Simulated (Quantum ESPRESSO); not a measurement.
# Phonon transport in RbCl (Fm-3m) with pw.x and phono3py

Wanted: κ(T) of RbCl with its sensitivity to mesh, solver and scattering.

Experimental results on record:
- thermal conductivity 2.8 W/m/K near room temperature (given in “Combining the AFLOW GIBBS and Elastic Libraries to efficiently and robustly screen thermo-mechanical properties of solids”, 2017, arXiv:1611.05714)

Method: DFT PBE, scalar-relativistic, plane waves, GBRV ultrasoft pseudopotentials, in Quantum ESPRESSO 7.5.

Most raw output is cut from this account.

The database entry behind the starting cell differs from later determinations by our own check (about 0.5 % short), so it need not match the best structure at ambient conditions.

## Step 1: The starting structure

It takes space group Fm-3m (No. 225, cubic). The conventional cell has a = 6.548 Å, b = 6.548 Å, c = 6.548 Å, α = 90.00°, β = 90.00°, γ = 90.00°. Nearest to Rb lie 6 Cl at 3.27 Å. Cl has 6 Rb at 3.27 Å nearest. Farther neighbours and most contacts between anions are not listed.

## Step 2: Probe on a coarse mesh

A cheap single point shows whether the cell is a metal or an insulator and how far it is from rest; that sets the k-mesh and the occupations of what follows.

probe.in reads:

```
 &control
    calculation='scf',
    prefix='x',
    outdir='./tmp',
    pseudo_dir='./pseudo',
    tprnfor=.true.,
    tstress=.true.,
    verbosity='high',
 /
 &system
    ibrav=0,
    nat=2,
    ntyp=2,
    ecutwfc=40.0,
    ecutrho=240.0,
    occupations='smearing',
    smearing='gaussian',
    degauss=0.01,
 /
 &electrons
    conv_thr=1.0d-07,
    mixing_beta=0.7,
    electron_maxstep=100,
 /
ATOMIC_SPECIES
 Rb     85.4678  Rb.upf
 Cl     35.4500  Cl.upf
CELL_PARAMETERS angstrom
     0.000000000    3.274000000    3.274000000
     3.274000000    0.000000000    3.274000000
     3.274000000    3.274000000    0.000000000
ATOMIC_POSITIONS crystal
 Rb     0.000000000   0.000000000   0.000000000
 Cl     0.500000000   0.500000000   0.500000000
K_POINTS automatic
 6 6 6 0 0 0
```

On the command line:

```sh
$ OMP_NUM_THREADS=1 mpirun -n 8 pw.x -nk 8 -in probe.in > probe.out
```

Run time: 2.6 s. Hardware: 8 MPI ranks of Arm Neoverse V1, shared host.

Numbers from this step:

- volume per atom: 35.09 Å³
- pressure: 1.146 GPa
- gap on the k-mesh: 5.051 eV

The start is under 1.1 GPa at this level and looks like an insulator or semiconductor on this mesh.

## Step 3: Relaxation

Phonons are second derivatives about a minimum, so cell and atoms are relaxed first, inside the symmetry of the start.

relax.in reads:

```
 &control
    calculation='vc-relax',
    prefix='x',
    outdir='./tmp',
    pseudo_dir='./pseudo',
    tprnfor=.true.,
    tstress=.true.,
    forc_conv_thr=2.0d-05,
    etot_conv_thr=1.0d-07,
    nstep=40,
 /
 &system
    ibrav=0,
    nat=2,
    ntyp=2,
    ecutwfc=40.0,
    ecutrho=240.0,
    occupations='fixed',
    nbnd=10,
 /
 &electrons
    conv_thr=1.0d-11,
    mixing_beta=0.7,
    electron_maxstep=100,
 /
 &ions
 /
 &cell
    press_conv_thr=0.1,
 /
ATOMIC_SPECIES
 Rb     85.4678  Rb.upf
 Cl     35.4500  Cl.upf
CELL_PARAMETERS angstrom
     0.000000000    3.274000000    3.274000000
     3.274000000    0.000000000    3.274000000
     3.274000000    3.274000000    0.000000000
ATOMIC_POSITIONS crystal
 Rb     0.000000000   0.000000000   0.000000000
 Cl     0.500000000   0.500000000   0.500000000
K_POINTS automatic
 6 6 6 0 0 0
```

On the command line:

```sh
$ OMP_NUM_THREADS=1 mpirun -n 8 pw.x -nk 8 -in relax.in > relax.out
```

Elapsed: 18 s, on 8 MPI ranks.

The steps of the relaxation:

```
step  energy less that of the first step (eV)  largest force (eV/Å)  volume (Å³)
   1                                   0.0000                0.0000        70.19
   2                                  -0.0027                0.0000        70.59
   3                                  -0.0054                0.0000        71.04
   4                                  -0.0089                0.0000        71.72
   5                                  -0.0127                0.0000        72.74
   6                                  -0.0158                0.0000        74.29
   7                                  -0.0161                0.0000        75.02
   8                                  -0.0161                0.0000        75.07
   9                                  -0.0162                0.0000        75.07
```

```
conventional cell, symmetrised  before  after  change
                         a (Å)   6.548  6.696  +2.3 %
                         b (Å)   6.548  6.696  +2.3 %
                         c (Å)   6.548  6.696  +2.3 %
              volume (Å³/atom)   35.09  37.53  +6.9 %
```

Final coordinates:

```cif
data_structure
_symmetry_space_group_name_H-M 'P 1'
_symmetry_Int_Tables_number 1
_cell_length_a 4.7350
_cell_length_b 4.7350
_cell_length_c 4.7350
_cell_angle_alpha 60.000
_cell_angle_beta 60.000
_cell_angle_gamma 60.000
_cell_volume 75.07
loop_
_atom_site_label
_atom_site_type_symbol
_atom_site_fract_x
_atom_site_fract_y
_atom_site_fract_z
_atom_site_occupancy
Rb1 Rb 0.00000 0.00000 0.00000 1
Cl2 Cl 0.50000 0.50000 0.50000 1
```

This step gave:

- volume per atom: 37.53 Å³
- pressure: 0.003000 GPa
- gap on the k-mesh: 4.839 eV

After the last step pw.x solved the final cell once more on a basis chosen for it, which moves the energy without moving the atoms.

## Step 4: Self-consistent run

A tight ground state at this cell gives the energy of this member; its pressure is the stress at this cutoff, which can carry an offset from the finite basis.

scf.in reads:

```
 &control
    calculation='scf',
    prefix='x',
    outdir='./tmp',
    pseudo_dir='./pseudo',
    tprnfor=.true.,
    tstress=.true.,
 /
 &system
    ibrav=0,
    nat=2,
    ntyp=2,
    ecutwfc=40.0,
    ecutrho=240.0,
    occupations='fixed',
    nbnd=10,
 /
 &electrons
    conv_thr=1.0d-12,
    mixing_beta=0.7,
    electron_maxstep=100,
 /
ATOMIC_SPECIES
 Rb     85.4678  Rb.upf
 Cl     35.4500  Cl.upf
CELL_PARAMETERS angstrom
     0.000000000    3.348148493    3.348148493
     3.348148493    0.000000000    3.348148493
     3.348148493    3.348148493    0.000000000
ATOMIC_POSITIONS crystal
 Rb     0.000000000   0.000000000   0.000000000
 Cl     0.500000000   0.500000000   0.500000000
K_POINTS automatic
 8 8 8 0 0 0
```

On the command line:

```sh
$ OMP_NUM_THREADS=1 mpirun -n 8 pw.x -nk 8 -in scf.in > scf.out
```

Run time: 4.4 s. Hardware: 8 MPI ranks.

On a basis chosen for the relaxed cell the pressure is 0.0030 GPa, small enough for phonons.

## Step 5: Born charges and dielectric tensor

In a polar crystal the Born charges and ε∞ give the long-range dipole term that a finite supercell misses. They are those of this k-mesh and were not tested on a denser one; where the gap is small they converge slowly, and the LO modes with them.

ph.in reads:

```
phonons
 &inputph
    prefix='x',
    outdir='./tmp',
    fildyn='x.dyn',
    tr2_ph=1.0d-18,
    epsil=.true.,
 /
0.000000000 0.000000000 0.000000000
```

scf.in is that of step 4.

On the command line:

```sh
$ OMP_NUM_THREADS=1 mpirun -n 8 ph.x -nk 8 -in ph.in > ph.out
```

It took 72 s on 8 MPI ranks; 9.5 min of CPU time.

Numbers from this step:

```
Γ frequencies : 2.31, 2.31, 2.31, 101.9, 101.9, 101.9 cm⁻¹ (negative: imaginary)
Γ symmetry    : T_1u G_15 G_4- I, T_1u G_15 G_4- I, T_1u G_15 G_4- I, T_1u G_15 G_4- I, T_1u G_15 G_4- I, T_1u G_15 G_4- I
```

ε∞:

```
2.28 0.00 0.00
0.00 2.28 0.00
0.00 0.00 2.28
```

Born charge (rows field, columns displacement), before the sum rule (e), principal values of the symmetric part by kind of site:

| atom | atoms with these values | low | middle | high | mean |
| --- | --- | --- | --- | --- | --- |
| Rb1 | 1 | 1.17 | 1.17 | 1.17 | 1.17 |
| Cl2 | 1 | -1.17 | -1.17 | -1.17 | -1.17 |

In full for Cl2:

```
-1.17  0.00  0.00
 0.00 -1.17  0.00
 0.00  0.00 -1.17
```

The Born charges sum to zero within 8.2e-4 e; the rest is removed before use. Acoustic frequencies in this log differ from zero by the error of the sum rule, which ph.x does not impose.

## Step 6: Forces on a displaced cell

One atom (for the harmonic constants) or a pair of atoms (for the cubic ones) is moved by a few hundredths of an ångström; the forces on all atoms give a column of force constants. The threshold is tight because the forces are small.

System of this step: RbCl. The cell holds 54 atoms: 27 Rb and 27 Cl. Its edges and angles: a = 14.205 Å, b = 14.205 Å, c = 14.205 Å, α = 60.0°, β = 60.0°, γ = 60.0°. It derives from RbCl, repeated 3×3×3.

disp-00001.in reads:

```
 &control
    calculation='scf',
    prefix='x',
    outdir='./tmp',
    pseudo_dir='./pseudo',
    tprnfor=.true.,
    disk_io='none',
 /
 &system
    ibrav=0,
    nat=54,
    ntyp=2,
    ecutwfc=40.0,
    ecutrho=240.0,
    occupations='fixed',
    nbnd=218,
 /
 &electrons
    conv_thr=1.0d-11,
    mixing_beta=0.7,
    electron_maxstep=100,
 /
ATOMIC_SPECIES
 Rb     85.4678  Rb.upf
 Cl     35.4500  Cl.upf
CELL_PARAMETERS angstrom
     0.000000000   10.044445479   10.044445479
    10.044445479    0.000000000   10.044445479
    10.044445479   10.044445479    0.000000000
ATOMIC_POSITIONS crystal
 Rb     0.001407956   0.000000000   0.000000000
 Rb     0.333333333   0.000000000   0.000000000
 Rb     0.666666667   0.000000000   0.000000000
 Rb     0.000000000   0.333333333   0.000000000
 Rb     0.333333333   0.333333333   0.000000000
 Rb     0.666666667   0.333333333   0.000000000
 Rb     0.000000000   0.666666667   0.000000000
 Rb     0.333333333   0.666666667   0.000000000
[... 42 atom lines left out ...]
 Cl     0.833333333   0.500000000   0.833333333
 Cl     0.166666667   0.833333333   0.833333333
 Cl     0.500000000   0.833333333   0.833333333
 Cl     0.833333333   0.833333333   0.833333333
K_POINTS automatic
 2 2 2 0 0 0
```

On the command line:

```sh
$ OMP_NUM_THREADS=1 mpirun -n 4 pw.x -nk 4 -in disp-00001.in > disp-00001.out
```

Run time: 46 min. Hardware: 4 MPI ranks; 3 h of CPU time.

At this level the gap is 4.84 eV on the k-mesh of the self-consistent run, which can miss the band edges.

## Step 7: Summary of results

| Property | Result |
| --- | --- |
| κ at 300 K | not obtained |

The third-order batch did not finish on sound settings.

[Logs are printed without paths, hosts, clocks, repeated set-up lines and the standing remarks that a program may print on its own settings, such as how far it seeks lower states.]

[Hosts, paths, dates, database ids (printed as entryN), source tags and the programs' standing remarks are cut or masked in the printed files.]

[A step with changed settings may run another functional than the one named; its input shows which.]

[Of the runs on displaced cells, only some may be shown.]
